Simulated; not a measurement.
# Monolayer H-MoTe2: surface electronic structure, part 2 of 4

Aim: the bands that angle-resolved photoemission would see on monolayer H-MoTe2, and the vacuum level.

Measurements to set the runs against:
- Band energy, valence band maximum at K minus valence band top at Gamma: 0.615 eV (ARPES (He I, 21.2 eV); pristine exfoliated monolayer, measured at 30-40 K). “Direct Measurement of the Electronic Structure and band gap nature of atomic-layer-thick 2H-MoTe2”, 2020, arxiv:2001.05894.
- Spin–orbit splitting, valence band spin splitting at K: 212 meV (ARPES, Gaussian fit of EDC; pristine exfoliated monolayer, measured at 30-40 K). “Direct Measurement of the Electronic Structure and band gap nature of atomic-layer-thick 2H-MoTe2”, 2020, arxiv:2001.05894.

DFT, PBEsol, plane-wave PAW, default files, scalar-relativistic (the session's first sound run).

So far, gap on the k-mesh (eV): step 3 (relaxing the atoms) 1.03.

## 4. Bands by layer (continued)

A(k,E), total over k along the path and E. Zero: valence-band maximum.

Values in eV⁻¹, 12 rows by 16 columns, each cell a mean:
```
0.76 0.87 0.87 0.86 0.88 1.06 1.98 1.43 0.92 0.91 0.95 1.35 2.11 1.63 0.98 0.77
0.97 0.60 0.54 0.52 1.21 2.50 2.04 2.45 1.95 1.14 1.03 0.80 0.54 0.86 1.00 1.00
1.17 1.88 2.02 2.16 1.83 0.56 0.23 0.30 1.16 1.76 1.68 1.55 1.44 1.48 1.41 1.15
0.95 0.63 0.59 0.53 0.29 0.21 0.19 0.20 0.23 0.32 0.39 0.48 0.58 0.54 0.71 0.95
0.92 0.90 0.85 0.88 1.14 1.17 1.10 1.12 1.05 0.62 0.50 0.86 1.08 0.94 0.92 0.92
0.54 0.87 1.22 1.68 1.81 2.15 2.49 2.31 2.28 2.47 2.32 1.77 1.47 1.33 0.71 0.52
0.85 0.71 1.13 1.24 1.86 2.30 2.13 2.26 1.92 1.16 1.16 1.22 1.21 1.27 1.24 0.87
1.92 2.34 1.88 1.87 1.11 0.32 0.21 0.24 0.69 1.54 0.98 0.88 0.98 1.22 1.88 1.92
1.64 1.16 1.45 1.13 0.54 0.20 0.14 0.16 0.32 0.90 1.54 1.16 0.77 0.74 0.83 1.59
1.11 1.01 0.53 0.26 0.55 0.81 0.82 0.82 0.72 0.37 0.55 1.00 1.05 1.18 1.34 1.15
0.11 0.11 0.08 0.06 0.07 0.10 0.12 0.11 0.08 0.06 0.08 0.21 0.50 0.38 0.17 0.12
0.05 0.04 0.04 0.03 0.03 0.03 0.04 0.04 0.03 0.03 0.04 0.05 0.06 0.06 0.05 0.05
```
Columns: k along the path (Å⁻¹) from 0 to 2.78; rows upwards: E (eV) from -7.19 to 4.12.

A(k,E), top over k along the path and E. Zero: valence-band maximum.

Ten even steps from '_' (0.01 eV⁻¹) to '@' (1.08 eV⁻¹), each cell a mean:
```
......................::--::..........::::--==++==::::......
______....::::::----++%%@@%%++==----::::::::----==--..______
________________..==%%%%**##%%++--......::....__..::..______
..::::::......::==**==......--++====--..____________::--::..
::::::::::::==++==::__________..--------::....____........::
______..::::::::__________________............______________
____________________________________________________________
____________________________________________________________
____..........::::::::::::::::::....____....::--::......____
______..::========------::----======--------::::::..________
....::--::::::::::::::::--::::::----====----::::--==::::....
::::......::..::::::==========::..::::::::::::::::----::::::
......::--::::------..______..::--........::::::::::----....
****##**==------::______________..--::..__..........--++****
--==----==++--..__________________..==++--::::::::::::--==--
==::..----::::..__________________....----::............::==
**++++----::..::::..__________..::::..::::::----------==++**
........__________..::::::::::..________..::::..::::----::..
__________________________________________..::----::..______
____________________________________________________________
____________________________________________________________
____________________________________________________________
```
Columns: k along the path (Å⁻¹) from 0 to 2.78; rows upwards: E (eV) from -7.19 to 4.12.

A(k,E), middle over k along the path and E. Zero: valence-band maximum.

Ten even steps from '_' (0.01 eV⁻¹) to '@' (1.98 eV⁻¹), each cell a mean:
```
------::......______________________....::::====--::::------
____....::::::::::::::--====::::::::....::::--====--::..____
::....__________..::==------==--::....::--::......::::....::
++++++----::::--====::______::====++==::............--****++
----++##********==..__________..--====++++++++++****++------
--==++++++==--::__________________..::--==++******++++++==--
==--........______________________________............::--==
--::....__________________________________________......::--
--======--::::::::--------------::........::::::::--======--
____....::--====----++**####++====++****++++====--......____
............::--==****++****++******====----::::::--........
::....__..::::::==**%%@@@@@@@@**--------::::......::::....::
____....::::----==++--::..::--++==::....::------::::::....__
----====--::------..__________..--==::____........::::------
..::::::--==--::__________________..----::::--------::::::..
::......::::::..__________________..::::::..____________..::
::::::::::::..::::....______....::::::::................::::
__________________..::::::::::::..______....________......__
____________________________________________......__________
____________________________________________________________
____________________________________________________________
____________________________________________________________
```
Columns: k along the path (Å⁻¹) from 0 to 2.78; rows upwards: E (eV) from -7.19 to 4.12.

Peaks of A(k,E) at the labelled points: for each region the eleven nearest the zero at most, each over 6 % of that point's highest, and the highest may be left out; weight and spread sum the levels within three half widths or 0.3 eV, so near peaks share levels. Peaks of the spectral function, the first 40 of 76 rows:

| point | weight on | E (eV) | A (1/eV) | weight near the peak | rms spread of levels (eV) |
| --- | --- | --- | --- | --- | --- |
| K | total | -4.39 | 2.954 | 2 | 0.082 |
| K | total | -3.79 | 2.086 | 2 | 0.269 |
| K | total | -2.89 | 3.261 | 2 | 0.038 |
| K | total | -1.63 | 1.743 | 1 | 0 |
| K | total | -0.01 | 1.732 | 1 | 0 |
| K | total | 1.03 | 1.776 | 1 | 0 |
| K | total | 2.01 | 1.897 | 2 | 0.274 |
| K | total | 2.55 | 1.874 | 2 | 0.274 |
| K | total | 4.11 | 1.757 | 1 | 0 |
| K | top | -4.37 | 0.811 | 0.821 | 0.296 |
| K | top | -3.79 | 0.579 | 0.579 | 0.269 |
| K | top | -2.87 | 1.003 | 0.622 | 0.037 |
| K | top | -1.63 | 0.425 | 0.244 | 0 |
| K | top | -0.01 | 0.148 | 0.08 | 0 |
| K | top | 1.03 | 0.074 | 0.027 | 0 |
| K | top | 2.01 | 0.387 | 0.313 | 0.246 |
| K | top | 2.53 | 0.196 | 0.313 | 0.246 |
| K | top | 4.11 | 0.25 | 0.135 | 0 |
| K | middle | -4.43 | 0.708 | 0.464 | 0.078 |
| K | middle | -3.77 | 0.537 | 0.419 | 0.262 |
| K | middle | -2.91 | 0.905 | 0.538 | 0.026 |
| K | middle | -1.63 | 0.693 | 0.398 | 0 |
| K | middle | -0.01 | 1.352 | 0.798 | 0 |
| K | middle | 1.03 | 1.44 | 0.835 | 0 |
| K | middle | 2.03 | 1.028 | 1.251 | 0.269 |
| K | middle | 2.55 | 1.336 | 1.251 | 0.269 |
| K | middle | 4.11 | 0.993 | 0.573 | 0 |
| Γ | total | -4.93 | 1.625 | 1 | 0 |
| Γ | total | -1.71 | 4.346 | 3 | 0.088 |
| Γ | total | -0.93 | 3.699 | 3 | 0.279 |
| Γ | total | -0.35 | 2.063 | 3 | 0.279 |
| Γ | total | 3.11 | 4.268 | 4 | 0.157 |
| Γ | total | 3.37 | 4.303 | 4 | 0.157 |
| Γ | top | -4.93 | 0.358 | 0.222 | 0 |
| Γ | top | -1.59 | 0.673 | 0.461 | 0.087 |
| Γ | top | -0.93 | 0.413 | 0.359 | 0.294 |
| Γ | top | -0.35 | 0.311 | 0.359 | 0.294 |
| Γ | top | 3.13 | 1.303 | 1.241 | 0.157 |
| Γ | top | 3.37 | 1.342 | 1.241 | 0.157 |
| Γ | middle | -4.93 | 0.811 | 0.499 | 0 |

The DOS has structure finer than the step of the table below, so its rows give means over 0.5 eV, whole bins alone (the curve runs from -14.3 to 5.79 eV). Peaks (eV: height): total -3.31: 5.54, -1.31: 5.92, 1.49: 5.14, 1.69: 4.91; Te 5p -4.31: 2.67, -3.31: 3.38, -1.31: 3.31, 3.59: 2.48; Mo 4d -0.41: 2.45, 1.49: 3.54, 1.69: 3.32, 2.29: 2.34; Te 5s -10.61: 2.74, -3.31: 0.397; Mo 5s -11.91: 0.223, -3.31: 0.224, 4.29: 0.398, 4.89: 0.474.

* holds the states left over by the projection beside any projected weight of its own. DOS against E, zero at the valence-band maximum; means over each step; values in states/eV/cell:

| E (eV) | total | Te 5p | Mo 4d | Te 5s | Mo 5s | Mo 5p* | Te 4d |
| --- | --- | --- | --- | --- | --- | --- | --- |
| -13.5 | 0 | 0 | 0 | 0 | 0 | 0 | 0 |
| -13.0 | 0.00235 | 2.7e-5 | 6.4e-6 | 0.00141 | 9.0e-4 | 0 | 3.5e-8 |
| -12.5 | 0.361 | 0.00853 | 0.00175 | 0.222 | 0.129 | 4.7e-4 | 9.2e-6 |
| -12.0 | 0.607 | 0.0284 | 0.00705 | 0.396 | 0.173 | 0.00238 | 3.2e-5 |
| -11.5 | 1.20 | 0.0601 | 0.0309 | 0.964 | 0.137 | 0.00963 | 1.1e-4 |
| -11.0 | 2.12 | 0.112 | 0.129 | 1.76 | 0.109 | 0.0173 | 2.2e-4 |
| -10.5 | 3.00 | 0.0858 | 0.324 | 2.53 | 0.0403 | 0.0182 | 3.0e-4 |
| -10.0 | 0.702 | 0.00561 | 0.108 | 0.588 | 1.2e-4 | 0.00113 | 4.0e-5 |
| -9.5 | 4.8e-5 | 0 | 7.6e-6 | 4.0e-5 | 0 | 0 | 0 |
| -9.0 | 0 | 0 | 0 | 0 | 0 | 0 | 0 |
| -8.5 | 0 | 0 | 0 | 0 | 0 | 0 | 0 |
| -8.0 | 0 | 0 | 0 | 0 | 0 | 0 | 0 |
| -7.5 | 0 | 0 | 0 | 0 | 0 | 0 | 0 |
| -7.0 | 0 | 0 | 0 | 0 | 0 | 0 | 0 |
| -6.5 | 0 | 0 | 0 | 0 | 0 | 0 | 0 |
| -6.0 | 0 | 0 | 0 | 0 | 0 | 0 | 0 |
| -5.5 | 0.186 | 0.136 | 0.0245 | 0.00382 | 0.0196 | 0.00242 | 5.0e-5 |
| -5.0 | 1.18 | 0.817 | 0.206 | 0.0356 | 0.106 | 0.0162 | 4.9e-4 |
| -4.5 | 3.04 | 2.04 | 0.765 | 0.0751 | 0.123 | 0.0418 | 0.00145 |
| -4.0 | 1.65 | 1.12 | 0.465 | 0.0327 | 0.0143 | 0.0236 | 7.0e-4 |
| -3.5 | 2.66 | 1.67 | 0.642 | 0.188 | 0.111 | 0.0461 | 0.00116 |
| -3.0 | 2.73 | 1.73 | 0.744 | 0.140 | 0.0695 | 0.0463 | 0.00127 |
| -2.5 | 2.86 | 1.54 | 1.23 | 0.0387 | 0.0146 | 0.0355 | 0.00174 |
| -2.0 | 2.32 | 1.20 | 1.03 | 0.0260 | 0.0176 | 0.0423 | 0.00155 |
| -1.5 | 3.86 | 2.10 | 1.58 | 0.103 | 0.0119 | 0.0580 | 0.00151 |
| -1.0 | 2.97 | 1.74 | 1.09 | 0.0509 | 0.0194 | 0.0696 | 0.00123 |
| -0.5 | 3.74 | 1.51 | 2.09 | 0.0394 | 0.0217 | 0.0801 | 0.00147 |
| 0.0 | 0.790 | 0.209 | 0.554 | 0.00217 | 0.00956 | 0.0151 | 2.2e-4 |
| 0.5 | 8.9e-4 | 1.2e-4 | 7.4e-4 | 0 | 1.8e-5 | 1.2e-5 | 1.6e-7 |
| 1.0 | 0.391 | 0.0607 | 0.306 | 8.1e-4 | 0.0174 | 0.00590 | 7.5e-5 |
| 1.5 | 4.11 | 1.06 | 2.83 | 0.0330 | 0.0767 | 0.108 | 0.00115 |
| 2.0 | 3.63 | 1.31 | 2.03 | 0.100 | 0.0415 | 0.150 | 0.00163 |
| 2.5 | 2.37 | 1.06 | 1.09 | 0.0848 | 0.00686 | 0.131 | 0.00125 |
| 3.0 | 1.41 | 0.797 | 0.487 | 0.0434 | 0.00307 | 0.0798 | 5.1e-4 |
| 3.5 | 3.12 | 1.69 | 1.18 | 0.0923 | 4.4e-4 | 0.157 | 0.00109 |
| 4.0 | 1.19 | 0.476 | 0.421 | 0.0570 | 0.110 | 0.126 | 3.8e-4 |
| 4.5 | 0.901 | 0.0710 | 0.0283 | 0.0156 | 0.262 | 0.523 | 3.6e-4 |
| 5.0 | 1.91 | 0.111 | 0.0448 | 0.0189 | 0.314 | 1.43 | 4.0e-4 |
| 5.5 | 1.70 | 0.0605 | 0.0283 | 0.0218 | 0.162 | 1.43 | 1.8e-4 |

Sums over each group's atoms; a table of it gives point samples, which can step over narrow peaks. DOS of the group against E, zero at the valence-band maximum; 7 of 8 lines; values in states/eV:

| E (eV) | layer 2: Mo 4d | layer 1: Te 5p | layer 3: Te 5p | layer 1: Te 5s | layer 3: Te 5s | layer 2: Mo 5s | layer 1: Te 4d |
| --- | --- | --- | --- | --- | --- | --- | --- |
| -14 | 0 | 0 | 0 | 0 | 0 | 0 | 0 |
| -13 | 0 | 1.7e-6 | 1.7e-6 | 1.0e-4 | 1.0e-4 | 1.3e-4 | 2.4e-9 |
| -12 | 0.00701 | 0.0142 | 0.0142 | 0.191 | 0.191 | 0.164 | 1.6e-5 |
| -11 | 0.129 | 0.0601 | 0.0601 | 0.898 | 0.898 | 0.124 | 1.1e-4 |
| -10 | 0.0783 | 0.00124 | 0.00124 | 0.209 | 0.209 | 1.2e-6 | 9.1e-6 |
| -9 | 0 | 0 | 0 | 0 | 0 | 0 | 0 |
| -8 | 0 | 0 | 0 | 0 | 0 | 0 | 0 |
| -7 | 0 | 0 | 0 | 0 | 0 | 0 | 0 |
| -6 | 0 | 0 | 0 | 0 | 0 | 0 | 0 |
| -5 | 0.189 | 0.390 | 0.390 | 0.0164 | 0.0164 | 0.102 | 2.2e-4 |
| -4 | 0.422 | 0.489 | 0.489 | 0.0131 | 0.0131 | 0.00641 | 3.1e-4 |
| -3 | 0.571 | 0.659 | 0.659 | 0.0539 | 0.0539 | 0.0544 | 4.7e-4 |
| -2 | 0.979 | 0.644 | 0.644 | 0.0138 | 0.0138 | 0.0220 | 7.7e-4 |
| -1 | 0.893 | 0.798 | 0.798 | 0.0226 | 0.0226 | 0.0147 | 5.3e-4 |
| 0 | 0.449 | 0.0614 | 0.0614 | 3.2e-4 | 3.2e-4 | 0.00740 | 7.1e-5 |
| 1 | 0.218 | 0.0172 | 0.0172 | 1.0e-4 | 1.0e-4 | 0.0146 | 2.1e-5 |
| 2 | 1.68 | 0.565 | 0.565 | 0.0457 | 0.0457 | 0.0304 | 7.3e-4 |
| 3 | 0.371 | 0.312 | 0.312 | 0.0169 | 0.0169 | 0.00364 | 1.9e-4 |
| 4 | 0.346 | 0.181 | 0.181 | 0.0275 | 0.0275 | 0.100 | 1.3e-4 |
| 5 | 0.0511 | 0.0655 | 0.0655 | 0.00915 | 0.00915 | 0.376 | 2.5e-4 |

This run's widths, added to any smearing of the DOS itself: Gaussian 0.45 eV, Lorentzian 0.05 eV plus 0.08 an eV of depth. Table of intensity by binding energy, zero at the valence-band maximum; values in % of the maximum within 13 eV:

| binding energy (eV) | 21.2 eV | 100 eV | 400 eV | 1486.7 eV | 8047.8 eV |
| --- | --- | --- | --- | --- | --- |
| -1 | 1.50 | 0.757 | 1.50 | 1.61 | 1.16 |
| 0 | 31.9 | 6.73 | 34.3 | 28.6 | 11.8 |
| 1 | 84.9 | 29.2 | 78.1 | 84.4 | 54.2 |
| 2 | 66.6 | 21.6 | 63.3 | 65.0 | 39.1 |
| 3 | 65.2 | 32.7 | 57.8 | 70.8 | 55.2 |
| 4 | 46.1 | 21.5 | 39.1 | 49.5 | 38.4 |
| 5 | 27.1 | 15.2 | 22.4 | 30.5 | 25.8 |
| 6 | 3.60 | 3.29 | 3.45 | 4.70 | 4.63 |
| 7 | 1.38 | 3.03 | 1.95 | 2.72 | 3.47 |
| 8 | 0.962 | 4.86 | 2.28 | 3.32 | 5.09 |
| 9 | 1.22 | 11.8 | 4.79 | 7.16 | 12.0 |
| 10 | 4.59 | 58.1 | 22.6 | 33.8 | 58.1 |
| 11 | 5.12 | 91.6 | 33.3 | 52.0 | 91.6 |
| 12 | - | 39.7 | 13.7 | 22.1 | 39.5 |
| 13 | - | 12.3 | 4.30 | 6.90 | 12.2 |
| 14 | - | 4.52 | 1.66 | 2.61 | 4.53 |

Maxima picked by a test of local sharpness, so broad peaks and shoulders can be missing; peaks within 0.45 eV of a curve's cut are left out. Valence peaks, by row:

| photon energy (eV) | binding energy (eV) | height (% of the maximum within 13 eV) | main shell | its share (%) |
| --- | --- | --- | --- | --- |
| 21.2 | 10.54 | 6.807 | Mo 4d | 76.38 |
| 21.2 | 4.336 | 56.01 | Te 5p | 61.82 |
| 21.2 | 2.486 | 71.62 | Mo 4d | 52.78 |
| 21.2 | 1.336 | 100 | Mo 4d | 52.06 |
| 21.2 | 0.5359 | 98.85 | Mo 4d | 65.82 |
| 100 | 10.69 | 100 | Te 5s | 97.57 |
| 100 | 4.386 | 26.03 | Te 5p | 66.49 |
| 100 | 3.236 | 36.27 | Te 5p | 53.27 |
| 100 | 1.336 | 35.64 | Te 5p | 67.16 |
| 400 | 10.64 | 37.44 | Te 5s | 79.85 |
| 400 | 4.336 | 47.13 | Mo 4d | 55.89 |
| 400 | 2.386 | 67.1 | Mo 4d | 71.77 |
| 400 | 1.336 | 92.66 | Mo 4d | 69.47 |
| 400 | 0.5359 | 100 | Mo 4d | 80.45 |
| 1487 | 10.69 | 57.33 | Te 5s | 88.95 |
| 1487 | 4.336 | 59.94 | Te 5p | 65.81 |
| 1487 | 3.186 | 72.59 | Te 5p | 60.6 |
| 1487 | 2.586 | 71.77 | Te 5p | 55.99 |
| 1487 | 1.336 | 100 | Te 5p | 54.47 |
| 1487 | 0.5859 | 92.46 | Mo 4d | 54.12 |
| 8048 | 10.69 | 100 | Te 5s | 96.87 |
| 8048 | 4.386 | 46.56 | Te 5p | 82.29 |
| 8048 | 3.236 | 59.11 | Te 5p | 72.35 |
| 8048 | 1.336 | 64.9 | Te 5p | 81.64 |

From the valence-band maximum. Planar mean, electrostatic potential against z:

z (Å), planar mean, electrostatic potential (eV) and a bar from the least value:
```
      0.0        5.0 ##############################
      0.5        5.0 ##############################
      1.0        5.0 ##############################
      1.5        5.0 ##############################
      2.0        5.0 ##############################
      2.5        5.0 ##############################
      3.0        5.0 ##############################
      3.5        5.0 ##############################
      4.0        5.0 ##############################
      4.5        5.0 ##############################
      5.0        5.0 ##############################
      5.5        4.8 ##############################
      6.0        4.1 ############################
      6.5        1.1 #######################
      7.0       -2.8 #################
      7.5        0.4 ######################
      8.0       -3.6 ###############
      8.5       -5.2 #############
      9.0      -11.8 ##
      9.5      -12.8 
     10.0       -5.8 ############
     10.5       -4.1 ###############
     11.0        0.4 ######################
     11.5       -2.3 ##################
     12.0        0.1 ######################
     12.5        3.8 ############################
     13.0        4.7 ##############################
     13.5        5.0 ##############################
     14.0        5.0 ##############################
     14.5        5.0 ##############################
     15.0        5.0 ##############################
     15.5        5.0 ##############################
     16.0        5.0 ##############################
     16.5        5.0 ##############################
     17.0        5.0 ##############################
     17.5        5.0 ##############################
     18.0        5.0 ##############################
```

Cost of the run (SCF, states at listed k-points, fields at the nuclei and DOS, PBEsol, Te2Mo, 3 atoms, k-mesh 12×12×1, cutoff 420 eV): 25 s of wall time on 2 threads of Intel Xeon Platinum 8375C at 2.90GHz (Ice Lake), shared host.

(Continued in part 3 of 4.)

[Logs are printed without paths, hosts, clocks, repeated set-up lines and the standing remarks that a program may print on its own settings, such as how far it seeks lower states.]

[Hosts, paths, dates, database ids (printed as entryN), source tags and the programs' standing remarks are cut or masked in the printed files.]

[Maps of the electrostatic potential energy from the program leave out the sawtooth potential of an applied field or a dipole correction, so their vacuum need not be flat; work functions include it.]
